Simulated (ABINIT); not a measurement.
# H (Cmce): Bethe-Salpeter spectra with ABINIT, part 2 of 3

Aim: the absorption spectrum of H (Cmce) with electron-hole interaction, and what each part of the kernel does.

ABINIT 10.8.3.22 (patched build); PBEsol and many-body steps on it, plane waves. Known limits of the many-body steps: not at the basis limit; coarse k mesh; bindings not settled in the k mesh.

So far. Step 4 (Self-energy, 4×4×2 mesh, 29 bands, screening to 98 eV): The gap on the mesh goes from 9.15 eV to 14.86 eV, a correction of +5.71 eV. Step 5 (Excitons): The lowest state lies at 12.143 eV, 3.338 eV under the direct gap.

## Step 6: Triplet (no exchange term)

Level of this step: Bethe-Salpeter equation on PBEsol with a scissors shift, plane waves, norm-conserving pseudopotentials (ABINIT).

The input, run.abi:

```
acell 3*1.0 Angstrom
rprim 
  2.623481379900 -2.566904816800 0.000000000000
  2.623481379900 2.566904816800 0.000000000000
  0.000000000000 0.000000000000 4.141818000000
ntypat 1
znucl 1
natom 4
typat 1 1 1 1
xred 
  0.953295630000 0.046704370000 0.068508890000
  0.453295630000 0.546704370000 0.431491110000
  0.546704370000 0.453295630000 0.568508890000
  0.046704370000 0.953295630000 0.931491110000
pp_dirpath "pseudos"
pseudos "H.upf"
ecut 32
ngkpt 4 4 2
nshiftk 1
shiftk 0 0 0
kptopt 1
chksymbreak 0
istwfk *1
occopt 1
irdwfk 1
optdriver 99
bs_calctype 1
mbpt_sciss 5.710 eV
bs_loband 1
nband 4
bs_exchange_term 0
bs_coulomb_term 11
bs_coupling 0
bs_algorithm 1
bs_freq_mesh 0 19 0.1 eV
zcut 0.15 eV
ecuteps 3.6
ecutwfn 16
inclvkb 2
irdscr 1
indata_prefix "in"
outdata_prefix "out"
tmpdata_prefix "tmp"
```

Command:

```console
$ abinit run.abi > log
```

Numbers of over 12 decimals in the logs are rounded to 6 here.

Output:

```text
.Version 10.8.3.22 of ABINIT. v10.8.2 released Aug 2026.

 Symmetries : space group Cm c a (# 64); Bravais oC (1-face-center ortho.)
[... echo of the input left out ...]
== DATASET  1 ==================================================================
-   mpi_nproc: 1, omp_nthreads: -1 (-1 if OMP is not activated)

--- !DatasetInfo
iteration_state: {dtset: 1, }
dimensions: {natom: 4, nkpt: 14, mband: 4, nsppol: 1, nspinor: 1, nspden: 1, mpw: 1168, }
cutoff_energies: {ecut:  16.0, pawecutdg:  -1.0, }
electrons: {nelect:   4.00000000E+00, charge:   0.00000000E+00, occopt:   1.00000000E+00, tsmear:   1.00000000E-02, }

 Exciton: Calculation of dielectric properties by solving the Bethe-Salpeter equation
 in frequency domain and reciprocal space on a transitions basis set.
 Based on a program developed by L. Reining, V. Olevano, F. Sottile,
 S. Albrecht, and G. Onida. Incorporated in ABINIT by M. Giantomassi.

.Using double precision arithmetic ; gwpc =  8

[... cell and pseudopotentials left out ...]
--------------------------------------------------------------------------------

 ==== K-mesh for the wavefunctions ====
 Number of points in the irreducible wedge :    14
[... list of points left out ...]
 Together with  8 symmetry operations and time-reversal symmetry
 yields    32 points in the full Brillouin Zone.

 ==== Q-mesh for the screening function ====
 Number of points in the irreducible wedge :    14
[... list of points left out ...]
 Together with  8 symmetry operations and time-reversal symmetry
 yields    32 points in the full Brillouin Zone.

 vcoul_init : cutoff-mode = AUXILIARY_FUNCTION
 q-points for optical limit:   1
     1)      0.000010    0.000020    0.000030
 setmesh: FFT mesh size selected  =    20x   20x   24
[...]
average of density, n =  0.010624
 r_s =    2.8219
 omega_plasma =    9.9425 [eV]

. Writing resonant excitonic Hamiltonian on file out_BSR; file size=   0.00 [Gb].
 Direct diagonalization of the resonant excitonic Hamiltonian, Matrix size= 128
. Using LAPACK sequential version.
 Excitonic eigenvalues in eV up to n=   32
  11.30365  11.30993  12.62366  12.64709  12.75623  12.80349  13.18172  13.26242
  13.38120  13.40798  13.43223  13.46377  13.49671  13.52021  13.61213  13.65582
  13.66051  13.71448  13.72076  13.75286  13.81806  13.85294  13.88745  13.90452
  13.91905  13.99388  14.04815  14.07700  14.09560  14.11351  14.12724  14.14475

 First excitonic eigenvalue=   11.30 [eV]
 Last  excitonic eigenvalue=   18.34 [eV]

 GW  direct gap      15.48  0.00 [eV]
 EXC direct gap      11.30  0.00 [eV]
 EXC binding energy   4.18  0.00 [eV]

 Excitonic eigenvalues up to the GW energy gap [eV]
  1 ( 11.30  0.00)
  2 ( 11.31  0.00)
  3 ( 12.62  0.00)
[...]
96 ( 15.42  0.00)
 97 ( 15.46  0.00)

 Macroscopic dielectric function:
 omega [eV] <KS_RPA_nlf>  <GW_RPA_nlf>  <BSE>
   0.0000   1.3052   0.0000   1.1992   0.0000   1.2649  -0.0000
   0.1000   1.3052   0.0001   1.1992   0.0000   1.2649   0.0001
   0.2000   1.3053   0.0002   1.1992   0.0000   1.2649   0.0001
[...]
0.8000   1.3069   0.0006   1.1996   0.0002   1.2660   0.0004
   0.9000   1.3074   0.0007   1.1998   0.0002   1.2663   0.0005

 Writing KS-RPA macroscopic dielectric function without local fields to file: out_RPA_NLF_MDF
 Writing GW-RPA macroscopic dielectric function without local fields to file: out_GW_NLF_MDF
 Writing EXC Macroscopic dielectric function to file: out_EXC_MDF

== END DATASET(S) ==============================================================
================================================================================

 -outvars: echo values of variables after computation  --------
           etotal      0.0000000000E+00
            nband           4
             nkpt          14
          spgroup          64
 [... the other variables as echoed above ...]

 Calculation completed.
```

It took 2.9 s on 1 MPI rank of Intel Xeon Platinum 8259CL at 2.50GHz (Skylake/Cascade Lake), shared host; peak memory 0.07 GiB.

The lowest triplet lies at 11.304 eV; without spin-orbit coupling triplets are dark, so no spectrum is read.

## Step 7: Beyond Tamm-Dancoff

run.abi, as its differences from that of step 6:

```diff
@@ -30,5 +30,5 @@
 nband 4
-bs_exchange_term 0
+bs_exchange_term 1
 bs_coulomb_term 11
-bs_coupling 0
+bs_coupling 1
 bs_algorithm 1
```

Command:

```console
$ abinit run.abi > log
```

Output:

```text
.Version 10.8.3.22 of ABINIT. v10.8.2 released Aug 2026.

 Symmetries : space group Cm c a (# 64); Bravais oC (1-face-center ortho.)
[... echo of the input left out ...]
== DATASET  1 ==================================================================
-   mpi_nproc: 1, omp_nthreads: -1 (-1 if OMP is not activated)

--- !DatasetInfo
iteration_state: {dtset: 1, }
dimensions: {natom: 4, nkpt: 14, mband: 4, nsppol: 1, nspinor: 1, nspden: 1, mpw: 1168, }
cutoff_energies: {ecut:  16.0, pawecutdg:  -1.0, }
electrons: {nelect:   4.00000000E+00, charge:   0.00000000E+00, occopt:   1.00000000E+00, tsmear:   1.00000000E-02, }

 Exciton: Calculation of dielectric properties by solving the Bethe-Salpeter equation
 in frequency domain and reciprocal space on a transitions basis set.
 Based on a program developed by L. Reining, V. Olevano, F. Sottile,
 S. Albrecht, and G. Onida. Incorporated in ABINIT by M. Giantomassi.

.Using double precision arithmetic ; gwpc =  8

[... cell and pseudopotentials left out ...]
--------------------------------------------------------------------------------

 ==== K-mesh for the wavefunctions ====
 Number of points in the irreducible wedge :    14
[... list of points left out ...]
 Together with  8 symmetry operations and time-reversal symmetry
 yields    32 points in the full Brillouin Zone.

 ==== Q-mesh for the screening function ====
 Number of points in the irreducible wedge :    14
[... list of points left out ...]
 Together with  8 symmetry operations and time-reversal symmetry
 yields    32 points in the full Brillouin Zone.

 vcoul_init : cutoff-mode = AUXILIARY_FUNCTION
 q-points for optical limit:   1
     1)      0.000010    0.000020    0.000030
 setmesh: FFT mesh size selected  =    20x   20x   24
[...]
q = (  0.000000  0.000000  1.245690) [r.l.u.]
 q = (  0.789036  0.789036  0.000000) [r.l.u.]
 q = ( -0.772020  0.772020  0.000000) [r.l.u.]
 q = (  0.000000  0.000000  1.245690) [r.l.u.]
 Number of electrons calculated from density =    3.9993; Expected =    4.0000
 average of density, n =  0.010624
 r_s =    2.8219
 omega_plasma =    9.9425 [eV]

. Writing resonant excitonic Hamiltonian on file out_BSR; file size=   0.00 [Gb].
. Writing coupling excitonic Hamiltonian on file out_BSC; file size=   0.00 [Gb].
. Direct diagonalization of the full excitonic Hamiltonian, Matrix size= 256
. Using LAPACK sequential version to solve FHv = ev with H positive definite.
 First excitonic eigenvalue:   12.31 [eV].
 Last  excitonic eigenvalue:   18.36 [eV].

 GW  direct gap      15.48  0.00 [eV]
 EXC direct gap      12.31  0.00 [eV]
 EXC binding energy   3.17  0.00 [eV]

 Excitonic eigenvalues up to the GW energy gap [eV]
129 ( 12.31  0.00)
130 ( 12.34  0.00)
131 ( 12.74  0.00)
[...]
224 ( 15.44  0.00)
225 ( 15.46  0.00)

 Macroscopic dielectric function:
 omega [eV] <KS_RPA_nlf>  <GW_RPA_nlf>  <BSE>
   0.0000   1.3052   0.0000   1.1992   0.0000   1.2372   0.0000
   0.1000   1.3052   0.0001   1.1992   0.0000   1.2373   0.0000
   0.2000   1.3053   0.0002   1.1992   0.0000   1.2373   0.0001
[...]
0.8000   1.3069   0.0006   1.1996   0.0002   1.2381   0.0003
   0.9000   1.3074   0.0007   1.1998   0.0002   1.2383   0.0004

 Writing KS-RPA macroscopic dielectric function without local fields to file: out_RPA_NLF_MDF
 Writing GW-RPA macroscopic dielectric function without local fields to file: out_GW_NLF_MDF
 Writing EXC Macroscopic dielectric function to file: out_EXC_MDF

== END DATASET(S) ==============================================================
================================================================================

 -outvars: echo values of variables after computation  --------
           etotal      0.0000000000E+00
            nband           4
             nkpt          14
          spgroup          64
 [... the other variables as echoed above ...]

 Calculation completed.
```

Run time: 4 s. Hardware: 1 MPI rank; peak memory 0.07 GiB.

This step gave:

```
direct gap of the transition levels              : 15.48 eV
transitions in the window                        : 128
lowest state                                     : 12.31 eV
binding of the lowest state below the direct gap : 3.171 eV
Coulomb term of one mesh cell                    : 2.440 eV
```

The binding is 1.3 times the screened Coulomb term of one mesh cell (2.44 eV), so it is not shown settled.

The lowest state lies at 12.310 eV, 3.171 eV under the direct gap.

The ε₂ has structure finer than the step of the table below, so its rows give means over 1 eV, whole bins alone (the curve runs from 0 to 18.9 eV). Peaks (eV: height): BSE 12.3: 3.32, 13.8: 2.05; no electron-hole interaction 16.3: 3.49, 17.2: 2.06; Kohn-Sham, no shift 10.6: 3.46, 11.5: 2.05.

Mean over the three Cartesian directions of q; broadening 0.15 eV; transition window only. Limits: finite bands, cutoff and mesh; coarse k mesh; exciton not shown settled in the k mesh. The ε₂ by photon energy; means over each step:

| photon energy (eV) | BSE | no electron-hole interaction | Kohn-Sham, no shift |
| --- | --- | --- | --- |
| 1 | 4.1e-4 | 2.3e-4 | 8.1e-4 |
| 2 | 8.5e-4 | 4.6e-4 | 0.00173 |
| 3 | 0.00137 | 7.1e-4 | 0.00286 |
| 4 | 0.00198 | 0.00101 | 0.00438 |
| 5 | 0.00280 | 0.00134 | 0.00669 |
| 6 | 0.00393 | 0.00177 | 0.0106 |
| 7 | 0.00564 | 0.00233 | 0.0183 |
| 8 | 0.00848 | 0.00306 | 0.0385 |
| 9 | 0.0138 | 0.00411 | 0.156 |
| 10 | 0.0263 | 0.00569 | 1.79 |
| 11 | 0.0738 | 0.00823 | 1.97 |
| 12 | 1.21 | 0.0128 | 0.841 |
| 13 | 1.28 | 0.0226 | 0.164 |
| 14 | 1.48 | 0.0517 | 0.0309 |
| 15 | 0.548 | 0.414 | 0.0153 |
| 16 | 0.174 | 2.38 | 0.00939 |
| 17 | 0.0337 | 1.56 | 0.00636 |
| 18 | 0.0138 | 0.465 | 0.00460 |

## Step 8: RPA with local fields (no direct term)

run.abi, as its differences from that of step 7:

```diff
@@ -29,8 +29,8 @@
 bs_loband 1
-nband 4
+nband 8
 bs_exchange_term 1
-bs_coulomb_term 11
-bs_coupling 1
-bs_algorithm 1
-bs_freq_mesh 0 19 0.1 eV
+bs_coulomb_term 0
+bs_coupling 0
+bs_algorithm 2
+bs_freq_mesh 0 21 0.1 eV
 zcut 0.15 eV
@@ -40,2 +40,4 @@
 irdscr 1
+bs_haydock_niter 300
+bs_haydock_tol -0.02 0
 indata_prefix "in"
```

Command:

```console
$ abinit run.abi > log
```

Output:

```text
.Version 10.8.3.22 of ABINIT. v10.8.2 released Aug 2026.

 Symmetries : space group Cm c a (# 64); Bravais oC (1-face-center ortho.)
[... echo of the input left out ...]
== DATASET  1 ==================================================================
-   mpi_nproc: 1, omp_nthreads: -1 (-1 if OMP is not activated)

--- !DatasetInfo
iteration_state: {dtset: 1, }
dimensions: {natom: 4, nkpt: 14, mband: 8, nsppol: 1, nspinor: 1, nspden: 1, mpw: 1168, }
cutoff_energies: {ecut:  16.0, pawecutdg:  -1.0, }
[...]
0.1000   1.4538   0.0001   1.3064   0.0000   1.2798   0.0000
   0.2000   1.4539   0.0002   1.3064   0.0001   1.2798   0.0000
[...]
0.8000   1.4559   0.0008   1.3070   0.0002   1.2803   0.0002
   0.9000   1.4565   0.0009   1.3072   0.0003   1.2804   0.0002

== END DATASET(S) ==============================================================
================================================================================

 -outvars: echo values of variables after computation  --------
           etotal      0.0000000000E+00
            nband           8
             nkpt          14
          spgroup          64
 [... the other variables as echoed above ...]

 Calculation completed.
```

It took 3.2 s on 1 MPI rank; peak memory 0.07 GiB.

This step gave:

```yaml
direct_gap_of_the_transition_levels: 15.48 eV
transitions_in_the_window: 384
```

## Step 9: Model screening

run.abi, as its differences from that of step 8:

```diff
@@ -31,3 +31,3 @@
 bs_exchange_term 1
-bs_coulomb_term 0
+bs_coulomb_term 21
 bs_coupling 0
@@ -39,3 +39,4 @@
 inclvkb 2
-irdscr 1
+mdf_epsinf 1.38
+irdden 1
 bs_haydock_niter 300
```

Command:

```console
$ abinit run.abi > log
```

Output:

```text
.Version 10.8.3.22 of ABINIT. v10.8.2 released Aug 2026.

 Symmetries : space group Cm c a (# 64); Bravais oC (1-face-center ortho.)
[... echo of the input left out ...]
== DATASET  1 ==================================================================
-   mpi_nproc: 1, omp_nthreads: -1 (-1 if OMP is not activated)

--- !DatasetInfo
iteration_state: {dtset: 1, }
dimensions: {natom: 4, nkpt: 14, mband: 8, nsppol: 1, nspinor: 1, nspden: 1, mpw: 1168, }
cutoff_energies: {ecut:  16.0, pawecutdg:  -1.0, }
[...]
0.1000   1.4538   0.0001   1.3064   0.0000   1.3953   0.0001
   0.2000   1.4539   0.0002   1.3064   0.0001   1.3953   0.0001
[...]
0.8000   1.4559   0.0008   1.3070   0.0002   1.3966   0.0005
   0.9000   1.4565   0.0009   1.3072   0.0003   1.3970   0.0006

== END DATASET(S) ==============================================================
================================================================================

 -outvars: echo values of variables after computation  --------
           etotal      0.0000000000E+00
            nband           8
             nkpt          14
          spgroup          64
 [... the other variables as echoed above ...]

 Calculation completed.
```

Elapsed: 16 s, on 1 MPI rank; peak memory 0.08 GiB.

Numbers from this step:

* direct gap of the transition levels: 15.48 eV
* transitions in the window: 384
* Coulomb term of one mesh cell: 2.440 eV

The ε₂ has structure finer than the step of the table below, so its rows give means over 0.5 eV, whole bins alone (the curve runs from 0 to 20.9 eV). Peaks (eV: height): BSE 12.30: 6.07, 13.70: 2.49; no electron-hole interaction 16.30: 3.50, 17.20: 2.09, 18.30: 0.967, 19.50: 1.13; Kohn-Sham, no shift 10.60: 3.47, 11.50: 2.08, 12.60: 0.970, 13.80: 1.15, 17.70: 0.786.

Mean over the three Cartesian directions of q; broadening 0.15 eV; transition window only. Limits: finite bands, cutoff and mesh; coarse k mesh; exciton not shown settled in the k mesh. The ε₂ by photon energy; means over each step:

| photon energy (eV) | BSE | no electron-hole interaction | Kohn-Sham, no shift |
| --- | --- | --- | --- |
| 0.5 | 3.2e-4 | 1.5e-4 | 5.0e-4 |
| 1.0 | 6.5e-4 | 3.1e-4 | 0.00102 |
| 1.5 | 1.0e-3 | 4.6e-4 | 0.00157 |
| 2.0 | 0.00135 | 6.2e-4 | 0.00215 |
| 2.5 | 0.00174 | 7.8e-4 | 0.00279 |
| 3.0 | 0.00216 | 9.5e-4 | 0.00352 |
| 3.5 | 0.00263 | 0.00114 | 0.00435 |
| 4.0 | 0.00314 | 0.00132 | 0.00534 |
| 4.5 | 0.00375 | 0.00156 | 0.00653 |
| 5.0 | 0.00443 | 0.00178 | 0.00800 |
| 5.5 | 0.00525 | 0.00204 | 0.00988 |
| 6.0 | 0.00622 | 0.00232 | 0.0123 |
| 6.5 | 0.00741 | 0.00264 | 0.0157 |
| 7.0 | 0.00891 | 0.00300 | 0.0206 |
| 7.5 | 0.0108 | 0.00343 | 0.0281 |
| 8.0 | 0.0134 | 0.00392 | 0.0408 |
| 8.5 | 0.0169 | 0.00450 | 0.0657 |
| 9.0 | 0.0218 | 0.00517 | 0.133 |
| 9.5 | 0.0293 | 0.00600 | 0.604 |
| 10.0 | 0.0416 | 0.00702 | 1.61 |
| 10.5 | 0.0643 | 0.00828 | 3.09 |
| 11.0 | 0.115 | 0.00989 | 1.53 |
| 11.5 | 0.283 | 0.0120 | 1.72 |
| 12.0 | 1.92 | 0.0149 | 0.845 |
| 12.5 | 3.57 | 0.0190 | 0.715 |
| 13.0 | 1.60 | 0.0252 | 0.780 |
| 13.5 | 1.81 | 0.0352 | 0.618 |
| 14.0 | 1.76 | 0.0534 | 0.903 |
| 14.5 | 0.906 | 0.0952 | 0.794 |
| 15.0 | 0.571 | 0.270 | 0.454 |
| 15.5 | 0.659 | 1.20 | 0.378 |
| 16.0 | 0.411 | 2.63 | 0.613 |
| 16.5 | 0.475 | 2.28 | 0.379 |
| 17.0 | 0.274 | 1.58 | 0.158 |
| 17.5 | 0.473 | 1.27 | 0.561 |
| 18.0 | 0.270 | 0.590 | 0.547 |
| 18.5 | 0.222 | 0.851 | 0.143 |
| 19.0 | 0.164 | 0.612 | 0.108 |
| 19.5 | 0.340 | 0.880 | 0.0785 |
| 20.0 | 0.230 | 0.778 | 0.0330 |
| 20.5 | 0.0974 | 0.632 | 0.0144 |

## Step 10: Empty states on the mesh, 4×4×4 mesh, 18 bands

This step: DFT, PBEsol, plane waves, norm-conserving pseudopotentials.

The input, run.abi:

```
acell 3*1.0 Angstrom
rprim 
  2.623481379900 -2.566904816800 0.000000000000
  2.623481379900 2.566904816800 0.000000000000
  0.000000000000 0.000000000000 4.141818000000
ntypat 1
znucl 1
natom 4
typat 1 1 1 1
xred 
  0.953295630000 0.046704370000 0.068508890000
  0.453295630000 0.546704370000 0.431491110000
  0.546704370000 0.453295630000 0.568508890000
  0.046704370000 0.953295630000 0.931491110000
pp_dirpath "pseudos"
pseudos "H.upf"
ecut 32
ngkpt 4 4 4
nshiftk 1
shiftk 0.11 0.21 0.31
kptopt 3
chksymbreak 0
iscf -2
irdden 1
istwfk *1
nband 18
nbdbuf 4
tolwfr 1e-09
nstep 60
prtvol 0
indata_prefix "in"
outdata_prefix "out"
tmpdata_prefix "tmp"
```

Command:

```console
$ abinit run.abi > log
```

Output:

```text
.Version 10.8.3.22 of ABINIT. v10.8.2 released Aug 2026.

 Symmetries : space group Cm c a (# 64); Bravais oC (1-face-center ortho.)
[... echo of the input left out ...]
== DATASET  1 ==================================================================
-   mpi_nproc: 1, omp_nthreads: -1 (-1 if OMP is not activated)

--- !DatasetInfo
iteration_state: {dtset: 1, }
dimensions: {natom: 4, nkpt: 64, mband: 18, nsppol: 1, nspinor: 1, nspden: 1, mpw: 3273, }
cutoff_energies: {ecut:  32.0, pawecutdg:  -1.0, }
[...]
-0.37190   -0.30788    0.10464    0.14616    0.17544    0.24185    0.28286    0.32351
   0.39281    0.40904    0.48422    0.56455    0.59640    0.60613    0.64522    0.68090
   0.69941    0.74053
 prteigrs : prtvol=0 or 1, do not print more k-points.

== END DATASET(S) ==============================================================
================================================================================

 -outvars: echo values of variables after computation  --------
            nband          18
             nkpt          64
          spgroup          64
 [... the other variables as echoed above ...]

 Calculation completed.
```

Run time: 35 s. Hardware: 1 MPI rank; peak memory 0.12 GiB.

Numbers from this step:

```yaml
gap: 9.263 eV
k_of_the_valence_top: 0.0275, 0.0525, 0.0775
k_of_the_conduction_bottom: 0.0275, -0.4475, -0.4225
least_direct_gap: 9.830 eV
k_points_computed: 64
lowest_point_of_the_top_converged_band_above_the_valence_top: 22.96 eV
```

On this mesh the gap is 9.263 eV.

(Part 2 of 3 ends here.)

[Paths, hosts, dates, memory and timing lines, banners, echoed tables and standing remarks are left out of the program output.]

[Logs are printed without paths, hosts, clocks, repeated set-up lines and the standing remarks that a program may print on its own settings, such as how far it seeks lower states.]

[Runs of the session that timed out or met a known fault of the program may be left out.]

[Hosts, paths, dates, database ids (printed as entryN), source tags and the programs' standing remarks are cut or masked in the printed files.]

[G0W0 gaps are taken among the corrected bands and points alone; a level outside them can change the order at an edge.]

[Where the unnamed code stands beside ABINIT at settings called matched, ABINIT's density can come from a denser mesh and the files from another edition; pairs whose starting gaps differed by over 0.03 eV were left out, so agreement reads better than it is.]
